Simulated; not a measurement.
**Optical response of a layer of MoSeS (model structure)**

Wanted: the polarisability per area and the absorbance of a MoSeS (model structure) sheet. The structure is a model built here, which may or may not match a known phase.

Calculated with an electronic-structure code; DFT, PBE, plane-wave PAW, default files, scalar-relativistic, independent-particle optical response without local fields.

Most raw output is cut from this account.

## Step 1: Starting point

The cell holds 3 atoms: 1 Mo, 1 Se and 1 S. Its edges and angles: a = 3.289 Å, b = 3.289 Å, c = 30.142 Å, α = 90.0°, β = 90.0°, γ = 60.0°. The S of the upper face replaced by Se in a single layer of MoS2. Vacuum lies along c. The height across the vacuum is the one that the program set for its solve, not the one typed.

## Step 2: Relaxation

The structure was built or cut out here, so it is relaxed before any spectrum is computed.

This step: DFT, PBE, plane-wave PAW, default files, scalar-relativistic, relaxation.

Input file input.yaml:

```yaml
crystal:
  lattice:
    - [3.28860577, 0.0, 0.0]
    - [1.64430288, 2.84801614, 0.0]
    - [0.0, 0.0, 19.05749833]
  atoms:
    - { symbol: Mo, position: [0.33333333, 0.33333333, 0.5] }
    - { symbol: Se, position: [0.66666667, 0.66666667, 0.58319284] }
    - { symbol: S, position: [0.0, 0.0, 0.41680716] }
  periodic: [true, true, false]
kpoints:
  mp_grid: { grid: [8, 8, 1] }
scf:
  occupations: { method: fermi_dirac, width: 0.05 }
hamiltonian:
  xc: pbe
  pseudopotentials: { kind: paw }
output:
  forces: true
  stress: true
relax:
  f_tol: 0.02
  max_steps: 50
  cell: {}
```

The run is started by

```bash
dft run input.yaml --threads 4 --pin off --max-ram 8192MiB --backend cpu --events-out ev --progress --plain --runs-dir out
```

Elapsed: 7.8 s, on 4 threads of Intel Xeon Platinum 8488C (Sapphire Rapids), shared host; peak memory 0.63 GiB; 27 s of CPU time.

With the open boundary the program solves in a cell lengthened to 30.1 Å along the normal; volumes below are of that cell.

The steps of the relaxation:

```
step  energy less that of the first step (eV)  largest force component (eV/Å)  volume (Å³)
   1                                   0.0000                          2.4758       282.31
   2                                  -0.1688                          0.3867       277.17
   3                                  -0.1799                          0.3006       272.34
   4                                  -0.1833                          0.0169       271.63
  5*                                  -0.1831                          0.0169       271.63
```

Relaxation steps marked * repeat the geometry before them on a plane-wave basis chosen anew for their cell, so energy and pressure can jump there.

The run keeps the 6 symmetry operations that it works with, so distortions that break them were not tested.

```
cell as run  before  after  change
      a (Å)   3.289  3.226  -1.9 %
      b (Å)   3.289  3.226  -1.9 %
```

The atoms that moved most (Å, along periodic axes as changes of fractional coordinates times the final cell, across vacuum about the mean position):

```
atom     dx     dy      dz  length
 Se2  0.000  0.000   0.117   0.117
 Mo1  0.000  0.000  -0.083   0.083
  S3  0.000  0.000  -0.035   0.035
```

Final coordinates:

```xyz
3
Lattice="3.2258 0.0000 0.0000 1.6129 2.7936 0.0000 0.0000 0.0000 30.1418" Properties=species:S:1:pos:R:3
Mo    1.6129    0.9312    9.4462
Se    3.2258    1.8624   11.2315
S     0.0000    0.0000    7.9085
```

The relaxation ends with a largest force component of 0.017 eV/Å.

## Step 3: Ground state and bands

The self-consistent density comes first; it also tells whether there is a gap, which decides the occupations and the need for a Drude term.

This step: DFT, PBE, plane-wave PAW, default files, scalar-relativistic, ground state.

Input file input.yaml:

```yaml
crystal:
  lattice:
    - [3.2258205775, 2.8e-09, 0.0]
    - [1.6129102863, 2.7936425696, 0.0]
    - [0.0, 0.0, 30.1417896375]
  atoms:
    - { symbol: Mo, position: [0.3333333333, 0.3333333333, 0.31339302] }
    - { symbol: Se, position: [0.6666666667, 0.6666666667, 0.3726214565] }
    - { symbol: S, position: [0.0, 0.0, 0.2623780324] }
  periodic: [true, true, false]
kpoints:
  mp_grid: { grid: [8, 8, 1] }
  band_path:
    path:
      - [0.0, 0.0, 0.0]
      - [0.0, -0.5, 0.0]
      - [0.33333333, -0.33333333, 0.0]
      - [0.0, 0.0, 0.0]
    npoints: 20
scf:
  occupations: { method: fermi_dirac, width: 0.05 }
  n_extra_bands: 7
hamiltonian:
  xc: pbe
  pseudopotentials: { kind: paw }
output:
  forces: true
  stress: true
  populations: true
  write_bands: true
  write_density: true
  write_potential: true
  elf: true
  volumetric_format: npy
```

Run time: 5.8 s. Hardware: 4 threads; peak memory 0.72 GiB; 22 s of CPU time.

Numbers from this step:

- free energy: -11328.7491 eV
- Fermi energy: -4.844 eV
- electrons: 36
- symmetry operations: 6
- gap on the path: 0 eV

There are states at the Fermi level within the smearing, so the occupations stay smeared and the carriers get a Drude term. The cell is left with forces up to 0.02 eV/Å after its relaxation.

The electronic bands at the labelled points (eV, zero at the Fermi level; # counts the bands kept):

```
  point     #4     #5     #6     #7    #8    #9   #10   #11
      Γ  -3.15  -0.94  -0.78  -0.78  0.32  0.32  3.25  3.25
halfway  -3.35  -2.44  -1.55  -1.35  0.42  0.93  2.42  3.10
      M  -3.73  -2.87  -1.97  -1.26  1.12  1.62  3.25  3.76
halfway  -4.02  -3.45  -2.88  -0.63  0.97  1.40  2.49  3.75
      K  -3.77  -3.74  -3.73   0.24  0.47  0.87  3.08  3.09
halfway  -3.50  -2.88  -2.09  -0.75  0.12  1.14  2.22  3.12
      Γ  -3.15  -0.94  -0.78  -0.78  0.32  0.32  3.25  3.25
```

Electrostatic potential energy in the ca plane at fractional y = 0.000, with atoms of S within 0.2 Å of it. With pseudopotentials it is smooth inside the atoms' cores, unlike the true potential.

Values in eV, 5 rows by 16 columns, each cell a mean:
```
  0   0   0   0  -3 -27 -20  -5  -3  -3  -1   0   0   0   0   0
  0   0   0   0  -1  -8  -9 -13  -8  -8  -1   0   0   0   0   0
  0   0   0   0   0  -2  -8 -20 -12 -13  -2   0   0   0   0   0
  0   0   0   0  -1 -14 -12 -10  -6  -6  -1   0   0   0   0   0
  0   0   0   0  -3 -29 -22  -4  -2  -2  -1   0   0   0   0   0
```
Atoms in or near the plane, at fractional coordinates: S at (0.26, 0.00).

Valence density in the ca plane at fractional y = 0.000, with atoms of S within 0.2 Å of it. It is the smooth field of the valence electrons, not physical close to the nuclei.

Ten even steps from '0' (0.0 e/Å³) to '9' (1.1 e/Å³), each cell a mean:
```
00000000000000000389698421111000000000000000
00000000000000000147985322112211000000000000
00000000000000000012333343334431000000000000
00000000000000000001122565445542100000000000
00000000000000000001223455344542100000000000
00000000000000000124654332223321000000000000
00000000000000000269997321111110000000000000
00000000000000001498288421100000000000000000
```
Atoms in or near the plane, at fractional coordinates: S at (0.26, 0.00).

## Step 4: Spectrum

With the density converged, the vertical transitions are summed over the zone.

This step: DFT, PBE, plane-wave PAW, default files, scalar-relativistic, independent-particle optical response without local fields.

input.yaml, the sections that differ from step 3:

```yaml
kpoints:
  mp_grid: { grid: [10, 10, 1] }
scf:
  occupations: { method: fermi_dirac, width: 0.05 }
output:
  optics:
    e_range: [0, 15]
    de: 0.05
    sigma: 0.2
    drude_damping: 0.1
    nscf_kmesh: { grid: [27, 27, 1] }
    bands: { spectra_wanted_up_to: 15 }
# crystal, hamiltonian: as in step 3
```

Wall time 99 s (4 threads); peak memory 3 GiB; 6.4 min of CPU time.

Read-outs, printed or worked out from the files:

* strongest absorbance peak: 5.360 eV
* peak absorbance: 16.46 %
* bands summed: 80
* spectra valid up to: 23.79 eV
* program's estimate of the k-sum error in Im epsilon: 0.02 %
* electrons in the f-sum: 21.45

The absorbance of the free sheet, E ∥ x or y has structure finer than the step of the table below, so its rows give means over 0.25 eV, whole bins alone (the curve runs from 0.3 to 15 eV). Peaks (eV: height): 1.400: 15.0, 4.450: 15.8, 5.350: 16.5, 7.000: 10.9, 9.050: 14.9, 10.800: 15.9, 14.200: 9.69.

Table of absorbance of the free sheet, E ∥ x or y by photon energy; means over each step:

```
photon energy (eV)  absorbance of the free sheet, E ∥ x or y (%)
              0.50                                          8.05
              0.75                                          7.09
              1.00                                          9.37
              1.25                                          13.7
              1.50                                          14.6
              1.75                                          12.1
              2.00                                          11.0
              2.25                                          10.1
              2.50                                          7.60
              2.75                                          6.77
              3.00                                          7.38
              3.25                                          8.57
              3.50                                          8.62
              3.75                                          9.45
              4.00                                          10.6
              4.25                                          12.9
              4.50                                          15.3
              4.75                                          12.8
              5.00                                          13.1
              5.25                                          15.7
              5.50                                          15.5
              5.75                                          13.2
              6.00                                          11.1
              6.25                                          9.31
              6.50                                          9.12
              6.75                                          9.40
              7.00                                          10.5
              7.25                                          8.25
              7.50                                          6.65
              7.75                                          7.70
              8.00                                          6.56
              8.25                                          5.87
              8.50                                          7.11
              8.75                                          11.2
              9.00                                          14.5
              9.25                                          12.4
              9.50                                          10.9
              9.75                                          11.6
             10.00                                          13.0
             10.25                                          14.6
             10.50                                          14.8
             10.75                                          15.6
             11.00                                          15.2
             11.25                                          13.5
             11.50                                          12.5
             11.75                                          12.1
             12.00                                          11.0
             12.25                                          10.6
             12.50                                          10.5
             12.75                                          9.50
             13.00                                          8.38
             13.25                                          8.11
             13.50                                          8.65
             13.75                                          9.40
             14.00                                          9.39
             14.25                                          9.56
             14.50                                          8.40
             14.75                                          7.72
```

The Im polarisability per area, E ∥ x or y has structure finer than the step of the table below, so its rows give means over 0.5 eV, whole bins alone (the curve runs from 0.3 to 15 eV). Peaks (eV: height): 1.30: 20.7, 4.45: 6.66.

Im polarisability per area, E ∥ x or y against photon energy; means over each step:

photon energy (eV), Im polarisability per area, E ∥ x or y (Å) and a bar:
```
      1.0       16.8 #############################
      1.5       17.6 ##############################
      2.0        9.8 ################
      2.5        5.5 ########
      3.0        4.2 ######
      3.5        4.3 ######
      4.0        4.7 #######
      4.5        6.0 #########
      5.0        4.9 #######
      5.5        5.2 ########
      6.0        3.3 ####
      6.5        2.4 ###
      7.0        2.5 ###
      7.5        1.6 #
      8.0        1.4 #
      8.5        1.5 #
      9.0        2.8 ###
      9.5        2.1 ##
     10.0        2.4 ##
     10.5        2.6 ###
     11.0        2.6 ###
     11.5        2.0 ##
     12.0        1.7 #
     12.5        1.5 #
     13.0        1.1 
     13.5        1.1 
     14.0        1.2 
     14.5        1.0
```

Re polarisability per area, E ∥ x or y against photon energy:

photon energy (eV), Re polarisability per area, E ∥ x or y (Å) and a bar from the least value:
```
      0.5      -3.74 
      1.0       8.90 ##############################
      1.5      -1.50 #####
      2.0      -2.57 ###
      2.5      -2.63 ###
      3.0       0.36 ##########
      3.5       0.65 ##########
      4.0       1.29 ############
      4.5      -0.06 #########
      5.0       0.21 #########
      5.5      -1.82 #####
      6.0      -2.20 ####
      6.5      -1.26 ######
      7.0      -1.24 ######
      7.5      -0.95 #######
      8.0      -0.73 #######
      8.5       0.49 ##########
      9.0       0.01 #########
      9.5      -0.41 ########
     10.0      -0.11 #########
     10.5      -0.61 #######
     11.0      -1.30 ######
     11.5      -1.39 ######
     12.0      -1.48 #####
     12.5      -1.41 ######
     13.0      -1.36 ######
     13.5      -1.07 ######
     14.0      -1.16 ######
     14.5      -1.38 ######
     15.0      -1.34 ######
```

## Step 5: What came out

```json
{"gap on the path": "0 eV", "strongest absorbance peak": "5.36 eV", "peak absorbance": "16.5 %"}
```

**Reading.** At this level (PBE, independent particles) the MoSeS sheet is metallic or nearly so and absorbs 10.2 % of green light at normal incidence. In the base run the highest peak of the absorbance, the carriers’ rise at the lowest energies apart, is 16.5 % of normally incident light, at 5.36 eV (E ∥ x, up to 15 eV). The carriers' damping of 0.1 eV is typed, not computed; it shapes the response at the lowest energies. The run has no spin polarisation; magnetic order or correlation, untested here, could change the spectrum. In the base run the cell is 30.1 Å high, and the in-plane polarisability is (ε − 1) times that height over 4π; a run in another cell uses its own height. Bands touch or overlap by little at this level, so the carriers are few and their weight hangs on smearing, mesh and functional. The Fermi-Dirac width of 0.05 eV acts as an electron temperature of 580 K in the carriers' term.

[Logs are printed without paths, hosts, clocks, repeated set-up lines and the standing remarks that a program may print on its own settings, such as how far it seeks lower states.]

[Hosts, paths, dates, database ids (printed as entryN), source tags and the programs' standing remarks are cut or masked in the printed files.]
